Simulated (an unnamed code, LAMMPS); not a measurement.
**What do other settings change for amorphous Cd13Zn17Se30 (60 atoms)?**

Density of this cell: 5.07 g/cm³. The cell holds 60 atoms: 13 Cd, 17 Zn and 30 Se. Cell: a = 11.741 Å, b = 11.741 Å, c = 11.741 Å, α = 90.0°, β = 90.0°, γ = 90.0°. 60 atoms (13 Cd, 17 Zn, 30 Se) placed at random at 5.07 g/cm³, melted at 2500 K for 10 ps at fixed volume with the Stillinger-Weber II-VI potential (Zhou et al., Phys. Rev. B 88, 085309 (2013)). Quenched from 2500 K to 300 K at 5 K/ps and fixed volume, annealed at 800 K for 20 ps, held 5 ps.

Geometry: as built.

Reference run: Kohn-Sham DFT, PBE, PAW (set soft_2), plane waves (unnamed code), cutoff 420 eV, Γ point, gaussian smearing of 0.05 eV.

* r.m.s. force component: 0.4144 eV/Å
* pressure: -0.2592 GPa
* gap (highest filled to lowest empty level): 0.0757 eV
* SCF cycles: 16
* time: 71 s on 4 threads of AMD EPYC 7R43, shared host

In doubt: the hybrid run may have settled on a false gap or state (in some of the runs), so the values of those runs are not to be relied on; a hybrid run on one k-point (in some of the runs), which bears on gaps, levels and energies.

**Question.** The same geometry is run again with each of these changes. How far do the results move, and how long does each run take?
- functional HSE06
- functional r2SCAN (500 eV)
- functional LDA
- functional PBEsol
- basis.xc_grid = 4

Differences are against the plane-wave reference (Kohn-Sham DFT, PBE, PAW (set soft_2), plane waves), whose r.m.s. force component is 0.414 eV/Å. Energies are set beside the reference only for runs with its functional, potentials and electron count. Times are for 4 threads of AMD EPYC 7R43, shared host. The reference's time includes grids, which some other runs skip.

| run | Δ force, r.m.s. (meV/Å) | share of r.m.s. force (%) | Δ energy (meV/atom) | Δ pressure (GPa) | cycles | time | host memory (GiB) |
| --- | --- | --- | --- | --- | --- | --- | --- |
| reference | - | - | - | - | 16 | 71 s | 2.7 |
| functional HSE06 | 111 | 26.8 | - | -1.15 | 108 | 50 min | 6.6 |
| functional r2SCAN (500 eV) | 75.3 | 18.2 | - | -1.70 | 18 | 2.2 min | 5.2 |
| functional LDA | 94.3 | 22.8 | - | -4.41 | 17 | 61 s | 2.5 |
| functional PBEsol | 49.9 | 12.0 | - | -2.65 | 17 | 61 s | 2.6 |
| basis.xc_grid = 4 | 0.001 | 2.0e-4 | -3.0e-4 | 0 | 16 | 62 s | 3.5 |

Basis.xc_grid = 4 had no effect here: forces stay within 0.002 meV/Å and the energy within 0.002 meV/atom. Among the changes of functional, dispersion, potentials or spin set against this reference that can be judged, functional LDA moves the forces most, by 94 meV/Å r.m.s. (23 %). Left aside, for changing more than the model or being in doubt: functional HSE06 (111 meV/Å). 

[Hosts, paths, dates, database ids (printed as entryN), source tags and the programs' standing remarks are cut or masked in the printed files.]
